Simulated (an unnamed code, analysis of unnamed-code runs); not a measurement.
# Migration in AlGaN2 (P3m1): H transfer from Al to N, charge 0, part 2 of 6

Aim: the barrier of one jump in AlGaN2 (P3m1) at charge 0: H transfer from Al to N. The model is a cell of 72 host atoms with 1 H put in; H is the atom that moves.

unnamed code; plane-wave PAW DFT, PBEsol; nudged elastic band between two relaxed defect structures.

So far: The starting structure; Relaxation of the start point, charge 0.

## Step 3: Relaxation of the end point, charge 0

Level of this step: plane-wave PAW DFT, PBEsol; relaxation of all atoms of a defect supercell (unnamed code).

The end point is relaxed in the same cell and settings, so that the two energies compare. Atoms more than 3.2 Å from the middle of the hop start where the first relaxation left them, the nearer ones on or close to their ideal places, with small random displacements.

Contents of q0_M1.end/input.yaml:

```yaml
crystal:
  lattice:
    - [9.44005648, 0.0, 0.0]
    - [-4.72002824, 8.17532872, 0.0]
    - [0.0, 0.0, 10.19263602]
  atoms:
    - { symbol: Al, position: [-2.694e-05, -0.00020832, 0.49999749] }
    - { symbol: Ga, position: [0.22222222, 0.11111111, 0.24860215] }
    - { symbol: "N", position: [0.22219092, 0.11046342, 0.05598947] }
    - { symbol: "N", position: [-0.00034958, 0.00013611, 0.3137092] }
    - { symbol: Al, position: [-7.124e-05, -4.75e-05, 0.99906674] }
    - { symbol: Ga, position: [0.22208579, 0.1114375, 0.74793894] }
    - { symbol: "N", position: [0.22222222, 0.11111111, 0.55627952] }
    - { symbol: "N", position: [-0.0002755, 3.179e-05, 0.81304775] }
    - { symbol: Al, position: [0.0, 0.33333333, 0.49976451] }
    - { symbol: Ga, position: [0.22222222, 0.44444444, 0.24860215] }
    - { symbol: "N", position: [0.22222938, 0.4441596, 0.05610432] }
    - { symbol: "N", position: [0.0, 0.33333333, 0.31355382] }
    - { symbol: Al, position: [-0.00044659, 0.33302742, 1.00003624] }
    - { symbol: Ga, position: [0.22135976, 0.44422021, 0.75032291] }
    - { symbol: "N", position: [0.22222222, 0.44444444, 0.55627952] }
    - { symbol: "N", position: [-0.00105175, 0.33300777, 0.81429077] }
    - { symbol: Al, position: [5.79e-06, 0.66657883, 0.49994903] }
    - { symbol: Ga, position: [0.22121732, 0.77864265, 0.24791538] }
    - { symbol: "N", position: [0.22219079, 0.77780796, 0.05600134] }
    - { symbol: "N", position: [-0.00020934, 0.66680397, 0.31361795] }
    - { symbol: Al, position: [-2.993e-05, 0.66647281, 0.99907852] }
    - { symbol: Ga, position: [0.22209952, 0.77767206, 0.74792649] }
    - { symbol: "N", position: [0.22280296, 0.77695084, 0.55589441] }
    - { symbol: "N", position: [-0.00024727, 0.66675101, 0.81304837] }
    - { symbol: Al, position: [0.33322148, -0.00020913, 0.49993468] }
    - { symbol: Ga, position: [0.55514163, 0.1111378, 0.24880883] }
    - { symbol: "N", position: [0.55555871, 0.11077421, 0.05676998] }
    - { symbol: "N", position: [0.33303123, 7.528e-05, 0.3136159] }
    - { symbol: Al, position: [0.3334136, -6.747e-05, 0.99907469] }
    - { symbol: Ga, position: [0.5553789, 0.1112285, 0.74852764] }
    - { symbol: "N", position: [0.55567968, 0.11081485, 0.55643919] }
    - { symbol: "N", position: [0.333022, 3.83e-05, 0.81303808] }
    - { symbol: Al, position: [0.33333333, 0.33333333, 0.49976451] }
    - { symbol: Ga, position: [0.55555556, 0.44444444, 0.24860215] }
    - { symbol: "N", position: [0.55590413, 0.44411591, 0.05605571] }
    - { symbol: "N", position: [0.33333333, 0.33333333, 0.31355382] }
    - { symbol: Al, position: [0.33314219, 0.33289245, 0.99992064] }
    - { symbol: Ga, position: [0.55552189, 0.44420391, 0.75024554] }
    - { symbol: "N", position: [0.55555556, 0.44444444, 0.55627952] }
    - { symbol: "N", position: [0.33290032, 0.33314739, 0.81409242] }
    - { symbol: Al, position: [0.33333333, 0.66666667, 0.49976451] }
    - { symbol: Ga, position: [0.55566042, 0.77862174, 0.24771028] }
    - { symbol: "N", position: [0.55585854, 0.77774859, 0.05611315] }
    - { symbol: "N", position: [0.33333333, 0.66666667, 0.31355382] }
    - { symbol: Al, position: [0.33317263, 0.66671932, 0.99994835] }
    - { symbol: Ga, position: [0.55558387, 0.77842047, 0.75035259] }
    - { symbol: "N", position: [0.55750515, 0.78109613, 0.5593744] }
    - { symbol: "N", position: [0.33294614, 0.66685275, 0.81412406] }
    - { symbol: Al, position: [0.6670411, 0.00070904, 0.50012786] }
    - { symbol: Ga, position: [0.88864558, 0.11116897, 0.24879214] }
    - { symbol: "N", position: [0.88917637, 0.11080149, 0.05677186] }
    - { symbol: "N", position: [0.66639492, 0.00013298, 0.31374999] }
    - { symbol: Al, position: [0.66685735, 0.00034683, 1.00003299] }
    - { symbol: Ga, position: [0.88856517, 0.11120769, 0.74856529] }
    - { symbol: "N", position: [0.88899334, 0.11077647, 0.55644235] }
    - { symbol: "N", position: [0.66677716, 0.00085038, 0.81428129] }
    - { symbol: Al, position: [0.66698859, 0.33278491, 0.50014186] }
    - { symbol: Ga, position: [0.88866754, 0.44468227, 0.24880238] }
    - { symbol: "N", position: [0.88918886, 0.44442372, 0.05676742] }
    - { symbol: "N", position: [0.66640327, 0.33341586, 0.31374964] }
    - { symbol: Al, position: [0.66687799, 0.33300562, 0.99997899] }
    - { symbol: Ga, position: [0.88855501, 0.44439323, 0.74853115] }
    - { symbol: "N", position: [0.88893599, 0.44405246, 0.55644616] }
    - { symbol: "N", position: [0.66674396, 0.33303194, 0.8142268] }
    - { symbol: Al, position: [0.66370656, 0.66508649, 0.49986855] }
    - { symbol: Ga, position: [0.89037931, 0.77869942, 0.24788556] }
    - { symbol: "N", position: [0.88957192, 0.77781203, 0.05600573] }
    - { symbol: "N", position: [0.66822003, 0.66765049, 0.31173185] }
    - { symbol: Al, position: [0.66695544, 0.66669966, 0.99992145] }
    - { symbol: Ga, position: [0.88830906, 0.77764983, 0.7479481] }
    - { symbol: "N", position: [0.88807122, 0.7769111, 0.55591892] }
    - { symbol: "N", position: [0.66661433, 0.66683279, 0.8140846] }
    - { symbol: H, position: [0.259601, 0.407066, 0.47455] }
basis:
  ecutwfc: 420
  xc_grid: 2
hamiltonian:
  xc: pbesol
kpoints:
  mp_grid: { grid: [1, 1, 1], shift: [0.25, 0.25, 0.25] }
magnetization:
  spin_polarized: true
  initial_magnetization: 1
  spin_locking: { lock_magnetization: hard }
scf:
  occupations: { method: fixed }
  max_iter: 150
output:
  forces: true
relax:
  f_tol: 0.02
  max_steps: 70
  random_displacement: { amplitude: 0.01, seed: 9844 }
```

Command:

```sh
$ dft run input.yaml --threads 4 --pin off --max-ram 14131MiB --backend cpu --events-out ev --progress --plain --runs-dir out
```

Numbers of over 12 decimals in the logs are rounded to 6 here.

What it wrote:

```text
[...]
Crystal: 73 atoms, lattice volume = 786.622 Å³
Basis set: ecut = 420 eV, 15335 PW (Γ), exchange–correlation on 128×128×144 points (8 copies of the dense FFT grid, shifted against one another)
Bands: 308, of which v1, the nominal top of the filled ones, is band 235 counted from 1 (234 counted from 0)
Symmetry: 1 space group operations
k-points: 1
[...]
Starting moments: Σ|m| = 1 μB on 73 of 73 sites
[...]
SCF iter   1: F=—  HF=-90560.747326 eV  |F-HF|=—  |Δ(HF+E_count)|=         —  Δρ=5.72e-2 (↑5.63e-2 ↓5.72e-2)  dr2=1.06e2  dr2_m=1.81e-2  M=1.000 μB ∫|m|=1.022 μB  β_m=0.30  ethr=3.10e-3  ⟨swp⟩=5.0  Hψ=1774  notcnv=0  defer=140
[...]
F+E_penalty+E_count = -90531.36016317 eV   max|allowed force component| = 1.865e-2 eV/Å
  atoms:
    - { symbol: Al, position: [0.000494, -0.000839, 0.500983] }
    - { symbol: Ga, position: [0.222144, 0.109161, 0.249052] }
    [... 4 atoms left out ...]
    - { symbol: N, position: [0.222894, 0.109414, 0.558022] }
    [... 1 atom left out ...]
    - { symbol: Al, position: [-0.009387, 0.327742, 0.498692] }
    - { symbol: Ga, position: [0.222397, 0.444217, 0.239645] }
    [... 1 atom left out ...]
    - { symbol: N, position: [-0.001784, 0.332162, 0.310823] }
    [... 2 atoms left out ...]
    - { symbol: N, position: [0.223011, 0.443108, 0.524868] }
    [... 17 atoms left out ...]
    - { symbol: Al, position: [0.338965, 0.327598, 0.498856] }
    [... 2 atoms left out ...]
    - { symbol: N, position: [0.334564, 0.332030, 0.310979] }
    [... 2 atoms left out ...]
    - { symbol: N, position: [0.557081, 0.443731, 0.557892] }
    [... 1 atom left out ...]
    - { symbol: Al, position: [0.338537, 0.675399, 0.498842] }
    [... 31 atoms left out ...]
    - { symbol: H, position: [0.223081, 0.441910, 0.421198] }
[key lines of the parts left out:]
SCF converged after 6 iterations
Magnetization: 1.0000 μB (235.0000 up, 234.0000 down)
Free energy (F): -90531.360163 eV
Fermi energy:    11.827946 (↑ 11.827946, ↓ 8.182021) eV
```

Wall time 2.9 min (4 threads of Arm Neoverse V2, shared host); peak memory 2.4 GiB.

Relaxation path:

```tsv
step	energy less that of the first step (eV)	largest force component (eV/Å)
1	0.0000	10.3925
2	-1.5086	5.3171
3	-2.4512	1.5175
4	-2.6929	0.6482
5	-2.7881	0.7802
6	-2.8613	0.9866
7	-2.9160	0.4799
8	-2.9343	0.2452
9	-2.9350	0.1935
10	-2.9441	0.0225
11	-2.9442	0.0187
```

The atoms that moved most (Å, from the sites as typed, ahead of the random displacement):

```tsv
atom	dx	dy	dz	length
H73	-0.509	0.285	-0.543	0.797
N15	0.013	-0.011	-0.320	0.320
Ga14	0.005	0.011	0.095	0.096
Al33	0.080	-0.047	-0.009	0.093
Ga10	0.002	-0.002	-0.091	0.091
N48	0.009	0.053	0.057	0.079
Al9	-0.062	-0.046	-0.010	0.078
Al41	0.008	0.071	-0.009	0.072
```

Neighbours of H73 at the end:

```tsv
atom	distance (Å)
N15	1.057
Ga10	1.851
Al33	2.042
Al9	2.058
Al41	2.066
N36	2.130
N12	2.155
N44	2.164
```

This step gave:

- free energy: -90531.3602 eV
- total moment: 1 μB
- integral of the absolute spin density: 1.076 μB
- spin contamination: 0.001443
- r.m.s. move of the farther half of the atoms: 0.01185 Å
- largest move from the ideal geometry of this structure, a common shift of the far atoms taken out: 0.8135 Å

The relaxation gained 2.944 eV and ended with a largest force component of 0.019 eV/Å. The end lies 1.067 eV above the start.

(Part 2 of 6 ends here.)

[Logs are printed without paths, hosts, clocks, repeated set-up lines and the standing remarks that a program may print on its own settings, such as how far it seeks lower states.]

[Hosts, paths, dates, database ids (printed as entryN), source tags and the programs' standing remarks are cut or masked in the printed files.]
